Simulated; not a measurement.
Entries from a set of simulations; values are calculated unless marked as measured.

```
! title: Collinear magnetic orders of MgCr2O4
! method: PBEsol with U = 3.5 eV on Cr d; plane-wave spin-polarised DFT, collinear, default PAW files, self-consistent single point (and 1 further level or step)
! program: unnamed code
! settings of one run: cutoff 420 eV, 8×8×8 k-mesh, Fermi-Dirac occupations, smearing width 0.1 eV, start orbitals atoms, PAW set soft 2
! cost: 5 runs, 69 min in all on 8 threads of Arm Neoverse V2, shared host (the runs of this entry)
! notes: In doubt: warnings of the run leave room for a lower electronic state (in some of the runs), so energies may not be the lowest and differences between runs may mislead. Functional: PBEsol with U = 3.5 eV on Cr d. The cell is a database entry; whether it is the phase that this substance takes at low temperature was not checked, so the results belong to this structure alone.
! lowest state found: antiferromagnetic (initial antiferro ++−−)
! largest site moment in that state: 2.47 μB
! net moment a cell in that state: 0 μB
! next state: ferrimagnetic, 4.83 meV a magnetic atom higher
CELL_PARAMETERS angstrom
-2.94599 2.94599 4.15838
2.94599 -2.94599 4.15838
2.94599 2.94599 -4.15838
ATOMIC_POSITIONS crystal
Mg 0.75000 0.25000 0.50000
Mg 0.00000 0.00000 0.00000
Cr 0.37500 0.62500 0.75000
Cr 0.37500 0.12500 0.75000
Cr 0.87500 0.62500 0.25000
Cr 0.37500 0.62500 0.25000
O 0.13480 0.86650 0.26830
O 0.61650 0.84820 0.23170
O 0.59820 0.86650 0.73170
O 0.61650 0.38480 0.76830
O 0.61520 0.38350 0.23170
O 0.13350 0.86520 0.73170
O 0.15180 0.38350 0.76830
O 0.13350 0.40180 0.26830
```

[Logs and program files are shortened in this print: banners, set-up blocks, solver, clock and traceback lines can be left out without a mark of their own.]

[Logs are printed without paths, hosts, clocks, repeated set-up lines and the standing remarks that a program may print on its own settings, such as how far it seeks lower states.]

[Hosts, paths, dates, database ids (printed as entryN), source tags and the programs' standing remarks are cut or masked in the printed files.]

[Where a cell is said to come from a database of computed structures, the database is the Materials Project.]
